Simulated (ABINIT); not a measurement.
## How the form of the self-energy moves the gap of CsI (Pm-3m)

Aim: compare treatments of exchange, screening and correlation for the gap of CsI (Pm-3m).

Program: ABINIT 10.8.3. Level of theory: PBE and many-body steps on it, plane waves. Results are calculated unless marked as measured.

## (1) The structure

Symmetry: Pm-3m, No. 221, cubic system. Conventional cell: a = 4.567 Å, b = 4.567 Å, c = 4.567 Å, α = 90.00°, β = 90.00°, γ = 90.00°. Cs has 8 I at 3.95 Å nearest. I has 8 Cs at 3.95 Å nearest. Farther neighbours and most contacts between anions are not listed.

The cell and positions come from the Crystallography Open Database and are kept as given unless a step says otherwise. Spin-orbit coupling is left out unless a step names it.

## (2) Empty states on the mesh, 4×4×4 mesh, 300 bands

This step: ABINIT 10.8.3; DFT, PBE, plane waves, norm-conserving pseudopotentials.

The sums over transitions need many empty states on a uniform mesh; this step solves for them.

Contents of run.abi:

```
acell 3*1.0 Angstrom
rprim 
  4.566700000000 0.000000000000 0.000000000000
  0.000000000000 4.566700000000 0.000000000000
  0.000000000000 0.000000000000 4.566700000000
ntypat 2
znucl 55 53
natom 2
typat 1 2
xred 
  0.000000000000 0.000000000000 0.000000000000
  0.500000000000 0.500000000000 0.500000000000
pp_dirpath "pseudos"
pseudos "Cs.upf, I.upf"
ecut 31
ngkpt 4 4 4
nshiftk 1
shiftk 0 0 0
kptopt 1
chksymbreak 0
irdden 1
istwfk *1
nband 300
prtvol 0
optdriver 6
gwr_task "HDIAGO"
paral_kgb 0
occopt 1
indata_prefix "in"
outdata_prefix "out"
tmpdata_prefix "tmp"
```

Command:

```bash
OMP_NUM_THREADS=1 mpirun -n 8 abinit run.abi > log
```

Log:

```text
.Version 10.8.3 of ABINIT. v10.8.2 released Aug 2026.

 Symmetries : space group Pm -3 m (#221); Bravais cP (primitive cubic)
[... echo of the input left out ...]
== DATASET  1 ==================================================================
-   mpi_nproc: 8, omp_nthreads: 1 (-1 if OMP is not activated)

--- !DatasetInfo
iteration_state: {dtset: 1, }
dimensions: {natom: 2, nkpt: 10, mband: 300, nsppol: 1, nspinor: 1, nspden: 1, mpw: 5400, }
cutoff_energies: {ecut:  31.0, pawecutdg:  -1.0, }
[...]
Indirect band gap semiconductor
 Fundamental gap:     3.883 (eV)
   VBM:     1.377 (eV) at k: [ 5.0000E-01,  5.0000E-01,  0.0000E+00]
   CBM:     5.259 (eV) at k: [ 0.0000E+00,  0.0000E+00,  0.0000E+00]
 Direct gap:         3.968 (eV) at k: [ 0.0000E+00,  0.0000E+00,  0.0000E+00]

== END DATASET(S) ==============================================================
================================================================================

 -outvars: echo values of variables after computation  --------
           etotal      0.0000000000E+00
            nband         300
             nkpt          10
          spgroup         221
 [... the other variables as echoed above ...]

 Calculation completed.
```

Elapsed: 2.1 min, on 8 MPI ranks of AMD EPYC 7R43, shared host; peak memory 13 GiB.

Numbers from this step:

- gap: 3.883 eV
- k of the valence top: 0.5, 0.5, 0
- k of the conduction bottom: 0, 0, 0
- least direct gap: 3.968 eV
- k points computed: 10
- lowest point of the top converged band, above the valence top: 111.3687 eV

On this mesh the gap is 3.883 eV.

The density comes from a self-consistent run that is not shown.

## (3) Screening, 4×4×4 mesh, 292 bands, screening to 190.5 eV

The RPA dielectric matrix is built and inverted for each q.

This step: RPA screening on PBE, plane waves, norm-conserving pseudopotentials.

run.abi: that of step 2 with these lines changed.

```diff
@@ -20,10 +20,11 @@
 chksymbreak 0
-irdden 1
 istwfk *1
-nband 300
-prtvol 0
-optdriver 6
-gwr_task "HDIAGO"
-paral_kgb 0
 occopt 1
+irdwfk 1
+optdriver 3
+nband 292
+ecuteps 7
+inclvkb 2
+awtr 1
+symchi 1
 indata_prefix "in"
```

Log:

```text
.Version 10.8.3 of ABINIT. v10.8.2 released Aug 2026.

 Symmetries : space group Pm -3 m (#221); Bravais cP (primitive cubic)
[... echo of the input left out ...]
== DATASET  1 ==================================================================
-   mpi_nproc: 8, omp_nthreads: 1 (-1 if OMP is not activated)

--- !DatasetInfo
iteration_state: {dtset: 1, }
dimensions: {natom: 2, nkpt: 10, mband: 292, nsppol: 1, nspinor: 1, nspden: 1, mpw: 5400, }
cutoff_energies: {ecut:  31.0, pawecutdg:  -1.0, }
electrons: {nelect:   1.60000000E+01, charge:   0.00000000E+00, occopt:   1.00000000E+00, tsmear:   1.00000000E-02, }

 SCREENING: Calculation of the susceptibility and dielectric matrices

 Based on a program developped by R.W. Godby, V. Olevano, G. Onida, and L. Reining.
 Incorporated in ABINIT by V. Olevano, G.-M. Rignanese, and M. Torrent.
.Using double precision arithmetic ; gwpc =  8

[... cell and pseudopotentials left out ...]
--------------------------------------------------------------------------------

 ==== K-mesh for the wavefunctions ====
 Number of points in the irreducible wedge :    10
[... list of points left out ...]
 Together with 48 symmetry operations and time-reversal symmetry
 yields    64 points in the full Brillouin Zone.

 ==== Q-mesh for the screening function ====
 Number of points in the irreducible wedge :    10
[... list of points left out ...]
 Together with 48 symmetry operations and time-reversal symmetry
 yields    64 points in the full Brillouin Zone.

 setmesh: FFT mesh size selected  =    32x   32x   32
          total number of points  =        32768

 vcoul_init : cutoff-mode = AUXILIARY_FUNCTION
 q-points for optical limit:   1
     1)      0.000010    0.000020    0.000030

- screening: taking advantage of time-reversal symmetry
- Maximum band index for partially occupied states nbvw = 8
- Remaining bands to be divided among processors   nbcw = 284
- Number of bands treated by each node ~35

 Number of electrons calculated from density =   16.0000; Expected =   16.0000
 average of density, n =  0.024895
 r_s =    2.1245
 omega_plasma =   15.2200 [eV]

 calculating chi0 at frequencies [eV] :
  1    0.000000E+00    0.000000E+00
  2    0.000000E+00    1.521996E+01

--------------------------------------------------------------------------------
  q-point number  1        q = ( 0.000000, 0.000000, 0.000000) [r.l.u.]
--------------------------------------------------------------------------------
[... chi0 elements left out ...]
 For q-point:  0.000010 0.000020 0.000030
  dielectric constant =   3.1233
  dielectric constant without local fields =   3.8028

  Average fulfillment of the sum rule on Im[epsilon] for q-point    1 :    100.86  [%]
[... wings left out ...]
  q-point number  2        q = ( 0.250000, 0.000000, 0.000000) [r.l.u.]
--------------------------------------------------------------------------------
[... chi0 elements left out ...]
  Average fulfillment of the sum rule on Im[epsilon] for q-point    2 :    107.65  [%]

 [... 8 further q-points ...]
```

The job ended after 99 s (8 MPI ranks; peak memory 3.2 GiB; 13 min of CPU time).

Numbers from this step:

```yaml
eps_infinity_with_local_fields_on_this_mesh_along_the_program_s_q_direction: 3.123
the_same_without_local_fields: 3.803
plasma_frequency: 15.22 eV
plane_waves_in_the_screening_matrix: 587
```

Local fields lower ε∞ by 18 %.

## (4) G0W0, Godby-Needs plasmon pole

The self-energy is evaluated for the states that the input lists, and the levels follow from it, in one-shot runs by the linearised quasiparticle equation.

This step: G0W0 on PBE, plane waves, norm-conserving pseudopotentials.

run.abi: that of step 3 with these lines changed.

```diff
@@ -23,8 +23,17 @@
 irdwfk 1
-optdriver 3
+optdriver 4
 nband 292
+gwcalctyp 0
+ecutsigx 31
+symsigma 1
+nkptgw 2
+kptgw 
+  0.5000000000 0.5000000000 0.0000000000
+  0.0000000000 0.0000000000 0.0000000000
+bdgw 
+  6 10
+  6 11
 ecuteps 7
-inclvkb 2
-awtr 1
-symchi 1
+irdscr 1
+ppmodel 1
 indata_prefix "in"
```

Log:

```text
.Version 10.8.3 of ABINIT. v10.8.2 released Aug 2026.

 Symmetries : space group Pm -3 m (#221); Bravais cP (primitive cubic)
[... echo of the input left out ...]
== DATASET  1 ==================================================================
-   mpi_nproc: 8, omp_nthreads: 1 (-1 if OMP is not activated)

--- !DatasetInfo
iteration_state: {dtset: 1, }
dimensions: {natom: 2, nkpt: 10, mband: 292, nsppol: 1, nspinor: 1, nspden: 1, mpw: 5400, }
cutoff_energies: {ecut:  31.0, pawecutdg:  -1.0, }
electrons: {nelect:   1.60000000E+01, charge:   0.00000000E+00, occopt:   1.00000000E+00, tsmear:   1.00000000E-02, }

 SIGMA: Calculation of the GW corrections

 Based on a program developped by R.W. Godby, V. Olevano, G. Onida, and L. Reining.
 Incorporated in ABINIT by V. Olevano, G.-M. Rignanese, and M. Torrent.
.Using double precision arithmetic ; gwpc =  8

[... cell and pseudopotentials left out ...]
--------------------------------------------------------------------------------

 ==== K-mesh for the wavefunctions ====
 Number of points in the irreducible wedge :    10
[... list of points left out ...]
 Together with 48 symmetry operations and time-reversal symmetry
 yields    64 points in the full Brillouin Zone.

 ==== Q-mesh for screening function ====
 Number of points in the irreducible wedge :    10
[... list of points left out ...]
 Together with 48 symmetry operations and time-reversal symmetry
 yields    64 points in the full Brillouin Zone.

 vcoul_init : cutoff-mode = AUXILIARY_FUNCTION
 q-points for optical limit:   1
     1)      0.000010    0.000020    0.000030
 setmesh: FFT mesh size selected  =    45x   45x   45
          total number of points  =        91125

 Number of electrons calculated from density =   16.0000; Expected =   16.0000
 average of density, n =  0.024895
 r_s =    2.1245
 omega_plasma =   15.2200 [eV]

 === KS Band Gaps ===
  >>>> For spin  1
   Minimum direct gap =   3.9685 [eV], located at k-point      :   0.0000  0.0000  0.0000
   Fundamental gap    =   3.8826 [eV], Top of valence bands at :   0.5000  0.5000  0.0000
                                       Bottom of conduction at :   0.0000  0.0000  0.0000
 SIGMA fundamental parameters:
 PLASMON POLE MODEL  1
 number of plane-waves for SigmaX                 5257
 number of plane-waves for SigmaC and W            587
 number of plane-waves for wavefunctions          5257
 number of bands                                   292
 number of independent spin polarizations            1
 number of spinorial components                      1
 number of k-points in IBZ                          10
 number of q-points in IBZ                          10
 number of symmetry operations                      48
 number of k-points in BZ                           64
 number of q-points in BZ                           64
 number of frequencies for dSigma/dE                 9
 frequency step for dSigma/dE [eV]                0.25
 number of omega for Sigma on real axis              0
 max omega for Sigma on real axis  [eV]           0.00
 zcut for avoiding poles [eV]                     0.10

 EPSILON^-1 parameters (SCR file):
 dimension of the eps^-1 matrix on file            587
 dimension of the eps^-1 matrix used               587
 number of plane-waves for wavefunctions          5257
 number of bands                                   292
 number of q-points in IBZ                          10
 number of frequencies                               2
 number of real frequencies                          1
 number of imag frequencies                          1

 matrix elements of self-energy operator (all in [eV])

 Perturbative Calculation

--- !SelfEnergy_ee
iteration_state: {dtset: 1, }
kpoint     : [   0.500,    0.500,    0.000, ]
spin       : 1
KS_gap     :    4.255
QP_gap     :    6.102
Delta_QP_KS:    1.847
data: !SigmaeeData |
     Band     E0 <VxcDFT>   SigX SigC(E0)      Z dSigC/dE  Sig(E)    E-E0       E
        6   0.521 -10.693 -14.016   1.421   0.796  -0.256 -12.207  -1.514  -0.993
        7   0.521 -10.693 -14.016   1.421   0.796  -0.256 -12.207  -1.514  -0.993
        8   1.377 -11.175 -14.175   1.244   0.800  -0.250 -12.580  -1.405  -0.028
        9   5.632  -6.875  -3.183  -3.166   0.841  -0.189  -6.433   0.442   6.074
       10   6.310  -7.494  -3.617  -3.209   0.838  -0.193  -6.935   0.559   6.869

--- !SelfEnergy_ee
iteration_state: {dtset: 1, }
kpoint     : [   0.000,    0.000,    0.000, ]
spin       : 1
KS_gap     :    3.968
QP_gap     :    5.791
Delta_QP_KS:    1.822
data: !SigmaeeData |
     Band     E0 <VxcDFT>   SigX SigC(E0)      Z dSigC/dE  Sig(E)    E-E0       E
        6   1.291 -11.162 -14.184   1.252   0.800  -0.249 -12.579  -1.417  -0.126
        7   1.291 -11.162 -14.184   1.252   0.800  -0.249 -12.579  -1.417  -0.126
        8   1.291 -11.162 -14.184   1.252   0.800  -0.249 -12.579  -1.417  -0.126
        9   5.259  -6.867  -3.168  -3.219   0.844  -0.185  -6.462   0.405   5.664
       10   5.570  -6.929  -3.251  -3.121   0.840  -0.191  -6.461   0.468   6.038
       11   5.570  -6.929  -3.251  -3.121   0.840  -0.191  -6.461   0.468   6.038

== END DATASET(S) ==============================================================
================================================================================

 -outvars: echo values of variables after computation  --------
           etotal      0.0000000000E+00
            nband         292
             nkpt          10
          spgroup         221
 [... the other variables as echoed above ...]

 Calculation completed.
```

The job ended after 2.4 min (8 MPI ranks; peak memory 4.3 GiB; 19 min of CPU time).

This step gave:

```
G0W0 gap on the points computed              : 5.692 eV
starting gap on the mesh                     : 3.883 eV
k of the valence top                         : 0.5, 0.5, 0
k of the conduction bottom                   : 0, 0, 0
Z at the valence top                         : 0.8
Z at the conduction bottom                   : 0.844
least direct G0W0 gap on the computed points : 5.79 eV
```

The gap on the mesh goes from 3.88 eV to 5.69 eV, a correction of +1.81 eV.

(Part 1 of 2 ends here.)

[Paths, hosts, dates, memory and timing lines, banners, echoed tables and standing remarks are left out of the program output.]

[Logs are printed without paths, hosts, clocks, repeated set-up lines and the standing remarks that a program may print on its own settings, such as how far it seeks lower states.]

[Runs of the session that timed out or met a known fault of the program may be left out.]

[Hosts, paths, dates, database ids (printed as entryN), source tags and the programs' standing remarks are cut or masked in the printed files.]

[G0W0 gaps are taken among the corrected bands and points alone; a level outside them can change the order at an edge.]

[Where the unnamed code stands beside ABINIT at settings called matched, ABINIT's density can come from a denser mesh and the files from another edition; pairs whose starting gaps differed by over 0.03 eV were left out, so agreement reads better than it is.]
